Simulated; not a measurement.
**Ta (Im-3m) as a conductor: channels at the Fermi level**

Aim: how many channels does Ta (Im-3m) offer at the Fermi level, and how does that depend on direction?

Method: unnamed-code plane-wave DFT, PBE, JTH PAW files; ballistic transport by layer matching (Landauer), zero bias, in the unnamed code.

### 1. Starting point

Symmetry: Im-3m, No. 229, cubic system. Conventional cell: a = 3.303 Å, b = 3.303 Å, c = 3.303 Å, α = 90.00°, β = 90.00°, γ = 90.00°. Nearest to Ta lie 8 Ta at 2.86 Å.

### 2. The bulk crystal

A single point of the primitive cell comes first: the pressure and the density of states show where the cell and the Fermi level stand, and the states by energy give velocity sums over the whole Fermi surface.

Contents of input.yaml:

```yaml
crystal:
  lattice:
    - [-1.65128, 1.65128, 1.65128]
    - [1.65128, -1.65128, 1.65128]
    - [1.65128, 1.65128, -1.65128]
  atoms:
    - { symbol: Ta, position: [0.0, 0.0, 0.0] }
hamiltonian:
  xc: pbe
  pseudopotentials: { kind: paw, source: jth }
scf:
  occupations: { method: fermi_dirac, width: 0.1 }
kpoints:
  mp_grid: { grid: [17, 17, 17] }
output:
  states_by_energy: { minimum_broadening: 0.025 }
  dos: { projected: false, e_range: [-8, 6], de: 0.05 }
  forces: true
  stress: true
  write_potential: true
  write_density: true
  volumetric_format: npy
  elf: true
```

Launch:

```console
> dft run input.yaml --threads 2 --pin off --max-ram 4096MiB --backend cpu --events-out ev --progress --plain --runs-dir out
```

Numbers of over 12 decimals in the logs are rounded to 6 here.

The log of the run:

```text
Warning: <dir> the checks of this Ta dataset prove no rule for summing its radial tables, as where they were carried onto another mesh than they were made on, and Gregory's rule is taken, under which a leading mesh point left out moves its sums only by what lay on the interval it spanned. That does not make them correct, and they differ from Quantum ESPRESSO's on this file; a re-export a fraction of a mesh step off can move them. hamiltonian.pseudopotentials.radial_quadrature: simpson_from_first_knot sums it by `pw.x`'s rule; on a PAW file no value gives `pw.x`'s numbers. What more to know: hamiltonian.pseudopotentials.radial_quadrature, in the input reference
Engine: dft, x86_64-unknown-linux-gnu
Pseudopotentials: kind: paw
Pseudopotential: Ta, paw, valence charge 13, recommended cutoff 1290 eV (normal), Ta.paw
Functional definition: PBE
  parameter kappa = 0.804
  parameter beta = 0.066725
  exchange = pbe_x(kappa = kappa, mu = beta*pi^2/3)
  correlation = pbe_c(beta = beta)
Crystal: 1 atoms, lattice volume = 18.010 Å³
Basis set: ecut = 1290 eV, 1865 PW (Γ), exchange–correlation on 72×72×72 points (8 copies of the dense FFT grid, shifted against one another)
Bands: 11, of which v1, the nominal top of the filled ones, is band 7 counted from 1 (6 counted from 0)
Symmetry: 48 space group operations
Space group: Im-3m (ITA 229), of the structure as read, at distance tolerance 2.6e-5 Å
k-points: 165 of 4913
Non-local potential: Ta, projectors of the file, l = 0: 2, l = 1: 2, l = 2: 2
PAW form: soft (Blöchl's): semilocal exchange-correlation on the pseudo side does not see the compensation charge
PAW one-centre angular grid: Ta, 590 points (default); XC on 126 of its mesh's 976 points in the sphere
Initial density: superposition of atomic densities (chi_scale 0.1, normalization cell)
Initial wavefunctions: pseudopotential atomic-orbital guess
Functional: x = pbe(κ = 0.804, μ = 0.219515), c = pbe(β = 0.066725)
SCF iter   1: F=—  HF=-9893.199214 eV  |F-HF|=—  |Δ(HF+E_count)|=         —  Δρ=4.18e-2  dr2=3.50e-1  ethr=3.10e-3  ⟨swp⟩=5.6  Hψ=14226  notcnv=0
preconditioner: auto → none  [metal: Δε(μ)=0.009 eV  Ē_g=8.520 eV  σ=0.100 eV  W_gap=0.02  n_scr=0 (ndim 8)  ℏωp=19.6 eV  f_vac=0.000  D(μ)=1.25/eV (n_scr^D=12)]
SCF iter   2: F=—  HF=-9893.073649 eV  |F-HF|=—  |Δ(HF+E_count)|=   1.26e-1  Δρ=1.38e-2  dr2=2.31e-2  ethr=2.69e-3  ⟨swp⟩=2.1  Hψ=3853  notcnv=0  defer=9
SCF iter   3: F=—  HF=-9893.070159 eV  |F-HF|=—  |Δ(HF+E_count)|=   3.49e-3  Δρ=3.84e-3  dr2=1.01e-3  ethr=1.78e-4  ⟨swp⟩=2.1  Hψ=2789  notcnv=0  defer=9
SCF iter   4: F=—  HF=-9893.070416 eV  |F-HF|=—  |Δ(HF+E_count)|=   2.57e-4  Δρ=1.74e-4  dr2=2.50e-6  ethr=7.77e-6  ⟨swp⟩=1.0  Hψ=1812  notcnv=0  defer=9
SCF iter   5: F=—  HF=-9893.070426 eV  |F-HF|=—  |Δ(HF+E_count)|=   9.70e-6  Δρ=1.66e-5  dr2=4.59e-8  ethr=7.69e-10  ⟨swp⟩=10.1  Hψ=14456  notcnv=0
SCF iter   6: F=-9893.070426 eV  HF=-9893.070426 eV  |F-HF|=5.89e-10  |Δ(HF+E_count)|=   1.09e-8  Δρ=2.09e-6  dr2=7.92e-10  ethr=3.53e-10  ⟨swp⟩=5.2  Hψ=9540  notcnv=0
SCF 1 converged in 6 iterations: F = -9893.070426 eV  dr2 = 7.92e-10
  greatest PAW one-centre occupation: 0.998 electrons in one spin orbital (limit 2), on the Ta atom at site 0 (counted from 0), in its partial waves of l = 0
NSCF: frozen V_eff on 8 k-points
SCF converged after 6 iterations
Free energy (F): -9893.070426 eV
Harris-Foulkes:  -9893.070426 eV  (|F-HF|=5.89e-10)
Internal energy: -9893.027567 eV  (E = F + TS)
E sigma→0 (E₀):  -9893.048997 eV
Entropy (-TS):   -0.042859 eV (-42.859 meV/atom)
Fermi energy:    18.316949 eV
--- Per-component energies (eV) ---
  E_band       = -108.037818
  E_kinetic    = 163.610522
  E_local      = 23.872287  (includes V_loc(G=0)·N_el)
  E_nonlocal   = -351.034080
  E_hartree    = 212.518181
  E_xc         = -222.253375
  E_vxc        = -109.316258  (∫ρ·V_xc dr)
  E_paw        = -8378.929774  (= ΣΔE_a)
  E_vpaw       = -260.207615  (= ΣTr[D̂ρ^β])
  E_aug_tail   = 0.000115  (compensation charges beyond the density's cutoff)
  E_ewald      = -1340.811443
  E_smearing   = -0.042859  (= −TS)
  E_closure    = -0.000000  (closes the sum)
  Σ components = -9893.070426   (vs F -9893.070426, Δ=0.00e0)
--- Forces (eV/Å), atoms counted from 1 ---
  atom   1  Ta     0.00000000     0.00000000     0.00000000
  max |Σ_I F_I| component: 5.09e-31 eV/Å
--- Stress (GPa, compression-positive) ---
        3.196045      -0.000000       0.000000
       -0.000000       3.196045       0.000000
        0.000000       0.000000       3.196045
  P = ⅓ Tr σ = 3.1960 GPa (31.960 kbar)
--- Band table (eV; the first three rows and the last of 165) ---
  k-point 0: bands = [... 3 lower, -14.7567, 10.3905, 19.0483, 19.0483, 19.0483, 22.3221, 22.3221, 33.2747]
  k-point 1: bands = [... 3 lower, -14.7569, 10.5449, 18.9467, 19.0191, 19.1998, 22.1553, 22.3220, 33.4159]
  k-point 2: bands = [... 3 lower, -14.7576, 10.9904, 18.6698, 18.8927, 19.6492, 21.8226, 22.3313, 33.7610]
  k-point 164: bands = [... 3 lower, -15.5680, 14.5467, 14.5655, 24.6217, 24.6217, 25.0725, 26.6723, 27.5608]
```

Run time: 94 s. Hardware: 2 threads of Intel Xeon Platinum 8559C (Emerald Rapids), shared host; peak memory 1.1 GiB; 2.9 min of CPU time.

Numbers from this step:

| Quantity | Value |
| --- | --- |
| free energy | -9893.0704 eV |
| energy at zero smearing | -9893.0490 eV |
| Fermi energy | 18.32 eV |
| pressure | 3.196 GPa |

The density of states has structure finer than the step of the table below, so its rows give means over 0.5 eV, whole bins alone (the curve runs from -8 to 4.6 eV). Peaks (eV: height): -2.90: 1.25, -1.40: 2.85, -0.25: 2.18.

Cut short of the highest computed levels, where the bands run out. Table of density of states by energy, zero at the Fermi level; means over each step:

energy (eV), density of states (states/eV a cell) and a bar:
```
     -7.5       0.04 
     -7.0       0.06 
     -6.5       0.09 #
     -6.0       0.12 #
     -5.5       0.15 ##
     -5.0       0.21 ###
     -4.5       0.39 #######
     -4.0       0.64 ###########
     -3.5       0.78 ##############
     -3.0       1.08 ###################
     -2.5       0.67 ############
     -2.0       0.36 ######
     -1.5       1.66 ##############################
     -1.0       1.42 #########################
     -0.5       1.55 ############################
      0.0       1.42 ##########################
      0.5       0.76 #############
      1.0       0.31 #####
      1.5       0.28 ####
      2.0       0.56 ##########
      2.5       0.75 #############
      3.0       0.89 ################
      3.5       1.10 ####################
      4.0       1.14 ####################
```

ELF in the ac plane of the conventional cell at fractional y = 0.000, with atoms of Ta within 0.2 Å of it. It is the smooth field of the valence electrons, not physical close to the nuclei.

Ten even steps from '_' (0.19) to '@' (0.53), each cell a mean:
```
##++==--..__==**--__::====++
====++==..::++##++..::++====
--==++--::==%%@@##--::==++==
::::::::==##@@@@@@**--::::::
____..==**%%%%%%@@%%**--..__
::--++%%@@%%####%%@@@@##++--
++**%%@@@@%%****##%%@@@@##**
--==**%%@@%%##**##%%@@%%++==
____::++##%%%%%%%%%%##==::__
......::==##@@@@@@**==::....
--====::::++%%@@%%==::--==--
--==++==..::**%%++..::++++==
**======..__==**--__::====++
@@**----..__--++::__::--==##
```
Columns run along a (3.3 Å), rows up along c (3.3 Å), edges of the conventional cell, whose origin can differ from the input's. Atoms in or near the plane, at fractional coordinates: Ta at (0.00, 0.00).

Electrostatic potential energy in the ac plane of the conventional cell at fractional y = 0.000, with atoms of Ta within 0.2 Å of it. With pseudopotentials it is smooth inside the atoms' cores, unlike the true potential.

Values in eV, 14 rows by 14 columns, each cell a mean:
```
104  95  50   8   5  15  18  20  18  12   3  17  68  99
 80  62  25   3   8  16  19  20  18  14   5   6  37  68
 23  14   4   6  13  17  20  20  19  16  11   4   6  17
  2   3   7  12  16  19  20  20  20  18  15  11   5   3
 11  12  15  17  19  20  20  20  20  19  18  16  14  12
 17  18  19  19  20  20  20  20  20  20  20  19  18  18
 19  20  20  20  20  20  20  20  20  20  20  20  20  20
 18  19  19  20  20  20  20  20  20  20  20  20  19  18
 14  15  16  18  19  20  20  20  20  20  19  17  16  15
  4   6  10  14  17  19  20  20  20  19  16  13   8   5
 12   7   3   8  14  18  20  20  19  17  12   6   3   8
 60  45  15   3  10  16  19  20  19  15   7   4  25  50
103  90  45   7   6  15  19  20  18  12   3  14  62  95
105 103  60  12   4  14  18  19  17  11   2  23  80 104
```
Columns run along a (3.3 Å; values clipped at the 3rd and 97th percentile), rows up along c (3.3 Å), edges of the conventional cell, whose origin can differ from the input's. Atoms in or near the plane, at fractional coordinates: Ta at (0.00, 0.00).

Valence density in the ac plane of the conventional cell at fractional y = 0.000, with atoms of Ta within 0.2 Å of it. It is the smooth field of the valence electrons, not physical close to the nuclei.

Ten even steps from '_' (0.2 e/Å³) to '@' (7.1 e/Å³), each cell a mean:
```
@@##==::______________::++%%
**++--..______________..==++
--::..__________________..::
..__________________________
____________________________
____________________________
____________________________
____________________________
____________________________
____________________________
::::..__________________..::
++==::..______________..--==
%%##==::______________::++##
@@%%++::____________..--**@@
```
Columns run along a (3.3 Å), rows up along c (3.3 Å), edges of the conventional cell, whose origin can differ from the input's. Atoms in or near the plane, at fractional coordinates: Ta at (0.00, 0.00).

The pressure of 3.2 GPa shows that this functional would expand the cell, by an amount that the stiffness sets; the lattice is kept as given.

### 3. Current along the normal of (100)

The cell is set up so that its first two vectors span the (100) plane. A perfect crystal passes every channel, so the count of right-moving states at the Fermi level is the result. The mesh across the current, 26×26, is finer than the density's, because channels open and close sharply across the zone. Energies from -0.27 to 0.27 eV in steps of 0.036 eV cover the slope of the Fermi function at 300 K, so the program can form a conductance.

System of this step: Ta. It takes space group Im-3m (No. 229, cubic). The conventional cell has a = 3.303 Å, b = 3.303 Å, c = 3.303 Å, α = 90.00°, β = 90.00°, γ = 90.00°. Nearest to Ta lie 8 Ta at 2.86 Å. built on the (1 0 0) plane.

input.yaml, the sections that differ from step 2:

```yaml
crystal:
  lattice:
    - [3.30256, 0.0, 0.0]
    - [0.0, 3.30256, 0.0]
    - [0.0, 0.0, 3.30256]
  atoms:
    - { symbol: Ta, position: [0.0, 0.0, 0.0] }
    - { symbol: Ta, position: [0.5, 0.5, 0.5] }
kpoints:
  mp_grid: { grid: [12, 12, 12] }
output:
  transmission:
    leads: [[0, 0]]
    kmesh: [26, 26]
    e_range: [-0.27, 0.27]
    de: 0.036
# hamiltonian, scf: as in step 2
```

The log of the run:

```text
[...]
Warning: basis.ecutrho_ratio 4 (ecutrho = 5160 eV, dense FFT grid 40×40×40): the grid does not resolve the core-correction charge of Ta (measure 0.11 e/Å^2.5); warned from 0.08. The energy and each atom's force then go with where the atoms sit on the grid: [figures from the program's tests cut] If this deck is also warned that a cutoff or its ratio is below what is recommended, mend that before anything below. First try basis.xc_grid, which is 1 on this run (the dense grid itself), where it is not refused (2, then 3). Above 1 the core-correction charge is laid on the exchange–correlation grid, and this warning is never given, whether or not the level is enough: [rest of the remark cut]
[...]
Crystal: 2 atoms, lattice volume = 36.021 Å³
Basis set: ecut = 1290 eV, 3791 PW (Γ)
Bands: 17, of which v1, the nominal top of the filled ones, is band 13 counted from 1 (12 counted from 0)
Symmetry: 96 space group operations
[...]
k-points: 84 of 1728
[...]
SCF iter   1: F=—  HF=-19786.395255 eV  |F-HF|=—  |Δ(HF+E_count)|=         —  Δρ=4.19e-2  dr2=7.02e-1  ethr=3.10e-3  ⟨swp⟩=5.0  Hψ=7300  notcnv=0
[...]
SCF iter   6: F=-19786.138231 eV  HF=-19786.138231 eV  |F-HF|=1.86e-10  |Δ(HF+E_count)|=  8.44e-10  Δρ=2.09e-6  dr2=8.83e-10  ethr=1.38e-10  ⟨swp⟩=1.2  Hψ=4602  notcnv=0
the search or the solves at the SCF's close seem to have found levels that the self-consistency loop had missed (the run counts 1). By its estimate they hold under 1e-12 electrons; where the run keeps them, the occupations were computed again with them
SCF 1 converged in 6 iterations: F = -19786.138231 eV  dr2 = 8.83e-10
[...]
transmission: 88 of 840 steps passed
transmission: 168 of 840 steps passed
[...]
transmission: 840 of 840 steps passed
SCF converged after 6 iterations
Free energy (F): -19786.138231 eV
[...]
Internal energy: -19786.050533 eV  (E = F + TS)
E sigma→0 (E₀):  -19786.094382 eV
Entropy (-TS):   -0.087698 eV (-43.849 meV/atom)
Fermi energy:    18.317169 eV
[...]
--- Band table (eV; the first three rows and the last of 84) ---
  k-point 0: bands = [... 9 lower, 14.5056, 14.5056, 19.0488, 19.0488, 19.0488, 22.3225, 22.3225, 25.1550]
  k-point 1: bands = [... 9 lower, 14.5884, 14.6245, 19.0250, 19.0250, 19.1222, 22.0560, 22.4119, 24.2571]
  k-point 2: bands = [... 9 lower, 14.8358, 14.9418, 18.9749, 18.9749, 19.3409, 21.3512, 22.6643, 22.9840]
  k-point 83: bands = [... 9 lower, 17.0760, 17.0760, 17.0760, 17.0760, 17.0760, 23.4068, 23.4068, 23.4068]
--- Transmission ---
  basis      : 293 plane waves across, 8 finite elements along
  points     : 105, standing for a mesh of 26 x 26
  filling    : by the input's occupations and mesh, since the crystals that have channels conduct as metals do. If one of these is a semiconductor, that mesh has misplaced its level
  energies   : 16 from -0.270000 to 0.270000 eV about the Fermi level, 0.036000 eV apart; the leads are filled to 0.000000 eV, and channels, transmission and decay are at 0.018000 eV
  crystal 0  : Ta2, at the sites [0, 0], period 3.3026 Å: whole cells are its period
    offset         : up to 0.0000 Å between an atom of the period and one for which it stands
    filled         : 18.7 meV over the level at which it is neutral
    channels       : 2.489645e0 a spin
    conductance    : 1.7842e15 S/m² at 300 K; may be off by some 0.0 % by where its bands' edges are placed, 2.9 % from the k-mesh, 1.3 % from the distance to neutral
    slowest decay  : 0.0369 /Å at (0.3846, 0.3077)
```

Elapsed: 19 min, on 2 threads; peak memory 0.88 GiB; 36 min of CPU time.

Numbers from this step:

```
free energy                                : -19786.1382 eV
energy at zero smearing                    : -19786.0944 eV
cell area                                  : 10.91 Å²
ballistic conductance of the lead          : 1.78e15 S/m²
estimated errors of the lead's conductance : 0, 2.9, 1.3 % (band edges, k-mesh, distance from neutral)
lead conductance per cell                  : 2.512 G₀
```

Per spin. Table of open channels, zone mean, lead by energy, zero at the Fermi level:

| energy (eV) | open channels, zone mean, lead |
| --- | --- |
| -0.270 | 3.06 |
| -0.234 | 3.02 |
| -0.198 | 2.92 |
| -0.162 | 2.82 |
| -0.126 | 2.79 |
| -0.090 | 2.70 |
| -0.054 | 2.57 |
| -0.018 | 2.54 |
| 0.018 | 2.49 |
| 0.054 | 2.43 |
| 0.090 | 2.32 |
| 0.126 | 2.26 |
| 0.162 | 2.21 |
| 0.198 | 2.16 |
| 0.234 | 2.10 |
| 0.270 | 2.01 |

Open channels over k1 and k2. At -0.0180 eV from the Fermi level (the log's summary may quote the solved energy on the other side of it).

Values, 12 rows by 16 columns, each cell a mean:
```
2.00 2.00 1.96 1.05 1.70 3.21 3.93 4.08 4.08 4.07 3.71 2.70 1.24 1.43 1.99 2.00
1.94 1.78 1.09 0.59 0.94 2.27 4.24 5.00 5.00 4.89 3.52 1.62 0.73 0.68 1.41 1.85
1.88 0.95 0.62 0.98 1.20 1.83 2.99 3.62 3.62 3.52 2.46 1.57 1.07 0.86 0.62 1.34
2.79 2.80 2.04 1.47 1.95 2.52 2.96 3.00 3.00 3.00 2.88 2.25 1.80 1.45 2.45 2.96
4.00 3.94 4.48 3.46 2.86 3.00 2.14 1.31 1.31 1.45 2.64 2.95 2.91 4.11 4.21 3.94
4.00 4.15 5.00 4.38 3.00 3.00 1.31 1.00 1.00 1.00 2.08 3.00 3.15 5.00 4.77 4.00
4.00 4.14 4.96 4.29 3.00 3.00 1.40 1.00 1.00 1.02 2.15 3.00 3.14 4.92 4.72 4.00
3.75 3.49 3.43 2.37 2.42 2.92 2.82 2.23 2.23 2.35 3.00 2.72 2.37 2.80 3.40 3.67
2.12 1.88 1.18 1.09 1.64 2.14 2.89 3.00 3.00 3.00 2.63 1.95 1.43 1.00 1.43 2.13
1.82 1.14 0.64 0.78 1.02 1.73 3.63 4.54 4.54 4.40 2.91 1.24 0.98 0.62 0.80 1.36
2.00 1.98 1.60 0.67 1.11 2.83 4.08 4.62 4.62 4.54 3.53 2.31 0.59 1.09 1.81 2.00
2.00 2.00 2.00 1.62 1.99 3.18 3.99 4.00 4.00 4.00 3.96 2.48 1.86 1.71 2.00 2.00
```
Columns: k1 (b1) from -0.5 to 0.462; rows upwards: k2 (b2) from -0.5 to 0.462.

K parallel (0, 0); listed up to 1.5 Å⁻¹. Table of Im kz of the slowest decaying states by energy, zero at the Fermi level:

| energy (eV) | decay 1 (Å⁻¹) | decay 2 (Å⁻¹) | decay 3 (Å⁻¹) | decay 4 (Å⁻¹) |
| --- | --- | --- | --- | --- |
| -0.270 | 0.366 | 0.567 | 0.579 | 0.971 |
| -0.234 | 0.367 | 0.558 | 0.569 | 0.967 |
| -0.198 | 0.368 | 0.550 | 0.558 | 0.963 |
| -0.162 | 0.369 | 0.540 | 0.547 | 0.959 |
| -0.126 | 0.370 | 0.531 | 0.537 | 0.955 |
| -0.090 | 0.371 | 0.521 | 0.525 | 0.952 |
| -0.054 | 0.371 | 0.511 | 0.514 | 0.948 |
| -0.018 | 0.372 | 0.500 | 0.502 | 0.944 |
| 0.018 | 0.373 | 0.489 | 0.490 | 0.940 |
| 0.054 | 0.373 | 0.478 | 0.478 | 0.936 |
| 0.090 | 0.374 | 0.465 | 0.466 | 0.932 |
| 0.126 | 0.374 | 0.452 | 0.454 | 0.928 |
| 0.162 | 0.375 | 0.439 | 0.441 | 0.924 |
| 0.198 | 0.376 | 0.425 | 0.428 | 0.920 |
| 0.234 | 0.376 | 0.410 | 0.413 | 0.916 |
| 0.270 | 0.376 | 0.395 | 0.398 | 0.912 |

The program's largest error estimate for it is 2.9 %, from the k-mesh.

By hand: G/A = G0 N/A = 7.748×10⁻⁵ S × 2.512 / 10.91×10⁻²⁰ m² = 1.78×10¹⁵ S/m², with N the thermal mean of the channels per spin.

(Part 1 of 2 ends here.)

[Logs are printed without paths, hosts, clocks, repeated set-up lines and the standing remarks that a program may print on its own settings, such as how far it seeks lower states.]

[Hosts, paths, dates, database ids (printed as entryN), source tags and the programs' standing remarks are cut or masked in the printed files.]
